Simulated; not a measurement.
In doubt: masses and optical values from hybrid runs of this build are listed as unsure (in some of the runs), which bears on the screening that GW takes from such a start.

Two G0W0 runs on CdSe (F-43m).

```xyz
2
Lattice="0.0000 3.0250 3.0250 3.0250 0.0000 3.0250 3.0250 3.0250 0.0000" Properties=species:S:1:pos:R:3 pbc="T T T"
Cd    0.0000    0.0000    0.0000
Se    4.5375    4.5375    4.5375
```

Geometry: measured lattice cell, ions relaxed with PBE; the structure entry is the Materials Project's. The runs that relaxed it are not among those shown.

The first (start HSE06, 4×4×4 mesh, 165 empty bands, screening to 120 eV, PAW set soft_1 files; 1 × NVIDIA H100 80GB HBM3 (shared by 6 runs) with 3 threads of AMD EPYC 7R13 (Zen 3), shared host) gave, on its mesh: starting gap 1.60 eV, G0W0 gap 1.85 eV, RPA ε∞ (mean) 7.83, 25 s.

Question: The second changes start from HSE06 to PBE and files from PAW set soft_1 to hard PAW. What does it give?

It gave: starting gap 0.63 eV, G0W0 gap 1.21 eV, RPA ε∞ (mean) 37.51, 10 s. The G0W0 gap moves by −0.64 eV, −0.97 eV from the start and +0.34 eV from the correction. Σc changes by +0.29 eV at the valence top and −0.12 eV at the conduction bottom, and Σx − Vxc between them by +0.75 eV.

Limits: not at the basis limit; mesh may overstate the screening; no spin-orbit coupling; coarse k mesh.

[Paths, hosts, dates, memory and timing lines, banners, echoed tables and standing remarks are left out of the program output.]

[Logs are printed without paths, hosts, clocks, repeated set-up lines and the standing remarks that a program may print on its own settings, such as how far it seeks lower states.]

[Runs of the session that timed out or met a known fault of the program may be left out.]

[Cells called generated may have been cut or substituted from an entry of the Crystallography Open Database or the Materials Project.]

[Hosts, paths, dates, database ids (printed as entryN), source tags and the programs' standing remarks are cut or masked in the printed files.]
